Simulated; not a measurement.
# Optical spectrum of CaH2O2 (model structure), level by level

Aim: to see which settings the spectrum of CaH2O2 (model structure) depends on, and what each costs. The cell was made here by substitution or stacking, whether or not such a phase is known.

Method: DFT, PBE, plane-wave PAW, default files, scalar-relativistic, independent-particle optical response without local fields.

**1. Starting point**

The cell holds 5 atoms: 1 Ca, 2 O and 2 H. Its edges and angles: a = 3.444 Å, b = 3.444 Å, c = 32.502 Å, α = 90.0°, β = 90.0°, γ = 60.0°. All Mg replaced by Ca in a single layer of MgH2O2. Vacuum lies along c. The height across the vacuum is the one that the program set for its solve, not the one typed.

Structure file:

```cif
data_structure
_symmetry_space_group_name_H-M 'P 1'
_symmetry_Int_Tables_number 1
_cell_length_a 3.4440
_cell_length_b 3.4440
_cell_length_c 32.5021
_cell_angle_alpha 90.000
_cell_angle_beta 90.000
_cell_angle_gamma 60.000
_cell_volume 333.86
loop_
_atom_site_label
_atom_site_type_symbol
_atom_site_fract_x
_atom_site_fract_y
_atom_site_fract_z
_atom_site_occupancy
Ca1 Ca 0.33330 0.33330 0.30732 1
O2 O 0.00000 0.00000 0.34250 1
O3 O 0.66660 0.66660 0.27214 1
H4 H 0.97170 0.97170 0.37425 1
H5 H 0.69490 0.69490 0.24039 1
```

**2. Relaxation**

Spectra hang on bond lengths, so the cell is first brought to its minimum.

This step: DFT, PBE, plane-wave PAW, default files, scalar-relativistic, relaxation.

File input.yaml:

```yaml
crystal:
  lattice:
    - [3.44400597, 0.0, 0.0]
    - [1.72200299, 2.98259666, 0.0]
    - [0.0, 0.0, 19.9770838]
  atoms:
    - { symbol: Ca, position: [0.3333, 0.3333, 0.5] }
    - { symbol: O, position: [0.0, 0.0, 0.55723779] }
    - { symbol: O, position: [0.6666, 0.6666, 0.44276221] }
    - { symbol: H, position: [0.9717, 0.9717, 0.60890099] }
    - { symbol: H, position: [0.6949, 0.6949, 0.39109901] }
  periodic: [true, true, false]
kpoints:
  mp_grid: { grid: [9, 9, 1] }
scf:
  occupations: { method: fermi_dirac, width: 0.05 }
hamiltonian:
  xc: pbe
  pseudopotentials: { kind: paw }
output:
  forces: true
  stress: true
relax:
  f_tol: 0.02
  max_steps: 50
  cell: {}
```

Launch:

```
> dft run input.yaml --threads 4 --pin off --max-ram 8192MiB --backend cpu --events-out ev --progress --plain --runs-dir out
```

Numbers of over 12 decimals in the logs are rounded to 6 here.

The program printed:

```text
[...]
cell:  # Å, volume = 370.8076 Å³
    - [3.629492, -0.000107475, 0]
    - [1.814653, 3.143286, 0]
    - [0, 0, 32.502097]
  atoms:
    - { symbol: Ca, position: [0.333300, 0.333300, 0.307320] }
    - { symbol: O, position: [-3.895819920226402e-5, -3.895819920226391e-5, 0.342191] }
    - { symbol: O, position: [0.666639, 0.666639, 0.272449] }
    - { symbol: H, position: [0.999964, 0.999964, 0.371933] }
    - { symbol: H, position: [0.666636, 0.666636, 0.242707] }
[key lines of the parts left out:]
SCF converged after 6 iterations
Free energy (F): -2987.861170 eV
Fermi energy:    -3.025150 eV
P = ½ c Tr σ = 0.0216 N/m
```

Elapsed: 14 s, on 4 threads of Intel Xeon Platinum 8375C at 2.90GHz (Ice Lake), shared host; peak memory 0.78 GiB.

With the open boundary the program solves in a cell lengthened to 32.5 Å along the normal; volumes below are of that cell.

The steps of the relaxation:

```
step  energy less that of the first step (eV)  largest force component (eV/Å)  volume (Å³)
   1                                   0.0000                          3.4733       333.86
   2                                  -0.3607                          1.1156       354.12
   3                                  -0.3867                          0.4600       366.00
   4                                  -0.3974                          0.0391       365.18
   5                                  -0.3986                          0.0011       365.10
  6*                                  -0.4313                          0.0057       365.10
   7                                  -0.4310                          0.0319       369.99
   8                                  -0.4305                          0.0015       370.81
  9*                                  -0.4340                          0.0009       370.81
```

Relaxation steps marked * repeat the geometry before them on a plane-wave basis chosen anew for their cell, so energy and pressure can jump there.

The run keeps the 4 symmetry operations that it works with, so distortions that break them were not tested.

```
cell as run  before  after  change
      a (Å)   3.444  3.629  +5.4 %
      b (Å)   3.444  3.629  +5.4 %
```

The atoms that moved most (Å, along periodic axes as changes of fractional coordinates times the final cell, across vacuum about the mean position):

```
atom      dx      dy      dz  length
  H4   0.154   0.089  -0.075   0.193
  H5  -0.154  -0.089   0.075   0.193
  O2   0.000   0.000  -0.010   0.010
  O3   0.000   0.000   0.010   0.010
```

The relaxation ends with a largest force component of 8.7e-4 eV/Å.

**3. Spectrum**

The spectrum is a sum over vertical transitions between filled and empty bands at the fixed density, so many empty bands are needed.

This step: DFT, PBE, plane-wave PAW, default files, scalar-relativistic, independent-particle optical response without local fields.

File input.yaml:

```yaml
crystal:
  lattice:
    - [3.6294924128, -0.0001074754, 0.0]
    - [1.8146531353, 3.143286367, 0.0]
    - [0.0, 0.0, 19.2]
  atoms:
    - { symbol: Ca, position: [0.3333, 0.3333, 0.5] }
    - { symbol: O, position: [-3.89582e-05, -3.89582e-05, 0.5590301059] }
    - { symbol: O, position: [0.6666389582, 0.6666389582, 0.4409698941] }
    - { symbol: H, position: [0.9999637569, 0.9999637569, 0.6093774166] }
    - { symbol: H, position: [0.6666362431, 0.6666362431, 0.3906225834] }
kpoints:
  mp_grid: { grid: [8, 8, 1] }
scf:
  occupations: { method: fixed }
hamiltonian:
  xc: pbe
  pseudopotentials: { kind: paw }
output:
  optics:
    e_range: [0, 15]
    de: 0.05
    sigma: 0.05
    nscf_kmesh: { grid: [12, 12, 1] }
    bands: { spectra_wanted_up_to: 15 }
```

The program printed:

```text
[...]
Crystal: 5 atoms, lattice volume = 219.048 Å³
Basis set: ecut = 420 eV, 4205 PW (Γ)
Bands: 17, of which v1, the nominal top of the filled ones, is band 12 counted from 1 (11 counted from 0)
[...]
k-points: 21 of 64
[...]
SCF 1 converged in 10 iterations: F = -2987.861409 eV  dr2 = 1.17e-13
[...]
SCF converged after 10 iterations
Free energy (F): -2987.861409 eV
[...]
Fermi energy:    -3.021825 eV
[...]
(head of the table of spectra)
# eps_inf(xx yy zz) = 1.447803 1.447805 1.430399
# eps_inf_bands = all
# eps_inf_summed_bands(xx yy zz) = 1.409749 1.409752 1.403001
# eps_inf_completed(xx yy zz) = 1.447803 1.447805 1.430399
# k_sum = mesh_cells
# eps2_relative_error = 0.0006
# eps_inf_relative_error = 0.0051
# f_sum_n_eff(xx yy zz) = 11.764068 11.762890 13.935824 of n_electrons = 24.000000
# f_sum_n_eff_momentum_only(xx yy zz) = 11.469290 11.468610 13.658448
# n_bands = 53
# n_bands_set_by = photon_energy
# valid_up_to_ev = 20.320114
# evaluated_top_ev = 59.450000
# all_electron_strengths = true
# band_completion = completed
# lanczos_steps = 9
# wanted_up_to_ev = 15.000000
# change_inside_cells = 0.0010 (estimated)
```

Run time: 15 s. Hardware: 4 threads; peak memory 1.2 GiB; 57 s of CPU time.

This step gave:

```
static polarisability along x                         : 0.6842 Å
onset (0.5 % absorbance, or the direct gap if higher) : 3.719 eV
strongest absorbance peak                             : 10.74 eV
peak absorbance                                       : 10.75 %
least direct gap on the mesh                          : 3.716 eV
bands summed                                          : 53
spectra valid up to                                   : 20.32 eV
program's estimate of the k-sum error in Im epsilon   : 0.06 %
electrons in the f-sum                                : 11.76
```

The absorbance of the free sheet, E ∥ x or y has structure finer than the step of the table below, so its rows give means over 0.5 eV, whole bins alone (the curve runs from 0 to 15 eV). Peaks (eV: height): 7.30: 5.85, 7.90: 5.68, 10.20: 10.7, 10.75: 10.7, 11.85: 5.37, 13.25: 4.37, 14.35: 5.81.

Table of absorbance of the free sheet, E ∥ x or y by photon energy; means over each step:

photon energy (eV), absorbance of the free sheet, E ∥ x or y (%) and a bar from the least value:
```
      3.0        0.0 
      3.5        0.1 
      4.0        0.8 ###
      4.5        0.6 ##
      5.0        0.7 ##
      5.5        1.0 ###
      6.0        0.9 ###
      6.5        1.2 ####
      7.0        3.2 ##########
      7.5        4.7 ###############
      8.0        5.0 ################
      8.5        3.8 ############
      9.0        3.4 ###########
      9.5        5.0 ################
     10.0        7.2 #######################
     10.5        9.2 ##############################
     11.0        5.5 ##################
     11.5        3.8 #############
     12.0        4.0 #############
     12.5        3.0 ##########
     13.0        3.2 ###########
     13.5        3.5 ###########
     14.0        4.4 ##############
     14.5        4.2 #############
```

**4. Coarser mesh, 9×9×1**

The spectrum is a sum over the zone, so the mesh is the first thing to converge.

input.yaml: that of step 3 with these lines changed.

```diff
@@ -23,3 +23,3 @@
     sigma: 0.05
-    nscf_kmesh: { grid: [12, 12, 1] }
+    nscf_kmesh: { grid: [9, 9, 1] }
     bands: { spectra_wanted_up_to: 15 }
```

The program printed:

```text
[...]
Crystal: 5 atoms, lattice volume = 219.048 Å³
Basis set: ecut = 420 eV, 4205 PW (Γ)
Bands: 17, of which v1, the nominal top of the filled ones, is band 12 counted from 1 (11 counted from 0)
[...]
k-points: 21 of 64
[...]
SCF 1 converged in 10 iterations: F = -2987.861409 eV  dr2 = 1.17e-13
[...]
SCF converged after 10 iterations
Free energy (F): -2987.861409 eV
[...]
Fermi energy:    -3.021825 eV
[...]
(head of the table of spectra)
# eps_inf(xx yy zz) = 1.448061 1.448060 1.430588
# eps_inf_bands = all
# eps_inf_summed_bands(xx yy zz) = 1.409736 1.409737 1.403005
# eps_inf_completed(xx yy zz) = 1.448061 1.448060 1.430588
# k_sum = mesh_cells
# eps2_relative_error = 0.0010
# eps_inf_relative_error = 0.0055
# f_sum_n_eff(xx yy zz) = 11.767043 11.766560 13.937953 of n_electrons = 24.000000
# f_sum_n_eff_momentum_only(xx yy zz) = 11.470325 11.469587 13.660528
# n_bands = 53
# n_bands_set_by = photon_energy
# valid_up_to_ev = 20.339581
# evaluated_top_ev = 59.450000
# all_electron_strengths = true
# band_completion = completed
# lanczos_steps = 9
# wanted_up_to_ev = 15.000000
# change_inside_cells = 0.0012 (estimated)
```

Wall time 11 s (4 threads); peak memory 1 GiB.

This step gave:

```
static polarisability along x                       : 0.6846 Å
peak absorbance                                     : 10.74 %
spectra valid up to                                 : 20.34 eV
program's estimate of the k-sum error in Im epsilon : 0.1 %
electrons in the f-sum                              : 11.77
```

The absorbance of the free sheet has structure finer than the step of the table below, so its rows give means over 0.5 eV, whole bins alone (the curve runs from 0 to 15 eV). Peaks (eV: height): base run 7.30: 5.85, 7.90: 5.68, 10.20: 10.7, 10.75: 10.7, 11.85: 5.37, 13.25: 4.37, 14.35: 5.81; coarser mesh, 9×9×1 7.30: 5.85, 7.90: 5.69, 10.20: 10.7, 10.75: 10.7, 11.85: 5.33, 13.25: 4.36, 14.35: 5.80.

The runs together. Absorbance of the free sheet against photon energy; means over each step:

```
photon energy (eV)  base run (%)  coarser mesh, 9×9×1 (%)
               3.0             0                        0
               3.5        0.0753                   0.0752
               4.0         0.811                    0.811
               4.5         0.608                    0.608
               5.0         0.749                    0.749
               5.5         0.973                    0.972
               6.0         0.858                    0.858
               6.5          1.21                     1.21
               7.0          3.17                     3.17
               7.5          4.70                     4.70
               8.0          4.97                     4.97
               8.5          3.78                     3.78
               9.0          3.43                     3.43
               9.5          4.96                     4.96
              10.0          7.20                     7.20
              10.5          9.23                     9.22
              11.0          5.49                     5.50
              11.5          3.85                     3.85
              12.0          3.97                     3.97
              12.5          2.98                     2.98
              13.0          3.24                     3.24
              13.5          3.51                     3.51
              14.0          4.35                     4.36
              14.5          4.15                     4.15
```

The static polarisability hardly moves (0.6842 to 0.6846 Å), the least direct gap stays at 3.72 eV, the onset stays at 3.72 eV and the strongest peak stays at 10.7 eV, in 73 % of the base run's time.

**5. Functional LDA**

The cell stays as it is, so only the potential changes with the functional.

This step: DFT, LDA, plane-wave PAW, default files, scalar-relativistic, independent-particle optical response without local fields.

input.yaml: that of step 4 with these lines changed.

```diff
@@ -16,3 +16,3 @@
 hamiltonian:
-  xc: pbe
+  xc: lda
   pseudopotentials: { kind: paw }
@@ -23,3 +23,3 @@
     sigma: 0.05
-    nscf_kmesh: { grid: [9, 9, 1] }
+    nscf_kmesh: { grid: [12, 12, 1] }
     bands: { spectra_wanted_up_to: 15 }
```

The program printed:

```text
[...]
Crystal: 5 atoms, lattice volume = 219.048 Å³
Basis set: ecut = 420 eV, 4205 PW (Γ)
Bands: 17, of which v1, the nominal top of the filled ones, is band 12 counted from 1 (11 counted from 0)
[...]
k-points: 21 of 64
[...]
SCF 1 converged in 9 iterations: F = -2918.635389 eV  dr2 = 4.46e-13
[...]
SCF converged after 9 iterations
Free energy (F): -2918.635389 eV
[...]
Fermi energy:    -3.261491 eV
[...]
(head of the table of spectra)
# eps_inf(xx yy zz) = 1.474089 1.474094 1.440140
# eps_inf_bands = all
# eps_inf_summed_bands(xx yy zz) = 1.437317 1.437323 1.413601
# eps_inf_completed(xx yy zz) = 1.474089 1.474094 1.440140
# k_sum = mesh_cells
# eps2_relative_error = 0.0006
# eps_inf_relative_error = 0.0050
# f_sum_n_eff(xx yy zz) = 11.924600 11.923561 14.010797 of n_electrons = 24.000000
# f_sum_n_eff_momentum_only(xx yy zz) = 11.704998 11.704313 13.782016
# n_bands = 53
# n_bands_set_by = photon_energy
# valid_up_to_ev = 20.527185
# evaluated_top_ev = 58.800000
# all_electron_strengths = true
# band_completion = completed
# lanczos_steps = 9
# wanted_up_to_ev = 15.000000
# change_inside_cells = 0.0009 (estimated)
```

The job ended after 15 s (4 threads; peak memory 1.2 GiB; 57 s of CPU time).

This step gave:

| Quantity | Value |
| --- | --- |
| static polarisability along x | 0.7244 Å |
| onset (0.5 % absorbance, or the direct gap if higher) | 3.740 eV |
| strongest absorbance peak | 10.26 eV |
| peak absorbance | 11.11 % |
| least direct gap on the mesh | 3.740 eV |
| spectra valid up to | 20.53 eV |
| program's estimate of the k-sum error in Im epsilon | 0.06 % |
| electrons in the f-sum | 11.92 |

The absorbance of the free sheet has structure finer than the step of the table below, so its rows give means over 0.5 eV, whole bins alone (the curve runs from 0 to 15 eV). Peaks (eV: height): base run 7.30: 5.85, 7.90: 5.68, 10.20: 10.7, 10.75: 10.7, 11.85: 5.37, 13.25: 4.37, 14.35: 5.81; functional LDA 7.10: 5.58, 7.75: 7.37, 10.25: 11.1, 10.75: 10.4, 11.75: 5.57, 13.25: 4.76, 14.25: 5.75.

The runs together. Table of absorbance of the free sheet by photon energy; means over each step:

```
photon energy (eV)  base run (%)  functional LDA (%)
               3.0             0                   0
               3.5        0.0753              0.0514
               4.0         0.811               0.982
               4.5         0.608               0.776
               5.0         0.749               0.748
               5.5         0.973                1.29
               6.0         0.858                1.14
               6.5          1.21                1.50
               7.0          3.17                4.39
               7.5          4.70                4.88
               8.0          4.97                5.10
               8.5          3.78                3.42
               9.0          3.43                3.35
               9.5          4.96                5.09
              10.0          7.20                7.14
              10.5          9.23                9.76
              11.0          5.49                5.85
              11.5          3.85                4.45
              12.0          3.97                3.62
              12.5          2.98                2.61
              13.0          3.24                3.77
              13.5          3.51                3.81
              14.0          4.35                4.62
              14.5          4.15                3.74
```

The static polarisability goes from 0.684 to 0.724 Å, the least direct gap goes from 3.72 to 3.74 eV, the onset goes from 3.72 to 3.74 eV and the strongest peak goes from 10.7 to 10.3 eV, at about the same cost.

**6. The ladder**

Times are for 4 threads of Intel Xeon Platinum 8375C at 2.90GHz (Ice Lake), shared host. The runs compared:

```
no.                  run  static polarisability along x (Å)  strongest absorbance peak (eV)  least direct gap on the mesh (eV)  time  memory (GiB)
  1             spectrum                             0.6842                           10.74                              3.716  15 s           1.2
  2  coarser mesh, 9×9×1                             0.6846                           10.74                              3.716  11 s           1.0
  3       functional LDA                             0.7244                           10.26                              3.740  15 s           1.2
```

**7. Summary of results**

```yaml
static_polarisability_along_x: 0.684 Å
onset_0p5_absorbance_or_the_direct_gap_if_higher: 3.72 eV
strongest_absorbance_peak: 10.7 eV
peak_absorbance: 10.7 %
```

In words: The static polarisability moves most in “functional LDA” (+6 %). It changes by under 1 % in “coarser mesh, 9×9×1”. In the base run the highest peak of the absorbance is 10.7 % of normally incident light, at 10.74 eV (E ∥ x, up to 15 eV). Across the runs of step 6 the static polarisability along x runs from 0.684 Å (spectrum) to 0.724 Å (functional LDA). Excitons and phonon-assisted transitions are missing, and so are local fields; PBE gaps are as a rule too small, which pulls the onset down and the polarisability up. In the base run ε includes the program's bounded estimate of what the bands above those summed add. In the base run the cell is 19.2 Å high, and the in-plane polarisability is (ε − 1) times that height over 4π; a run in another cell uses its own height.

[Logs are printed without paths, hosts, clocks, repeated set-up lines and the standing remarks that a program may print on its own settings, such as how far it seeks lower states.]

[Hosts, paths, dates, database ids (printed as entryN), source tags and the programs' standing remarks are cut or masked in the printed files.]
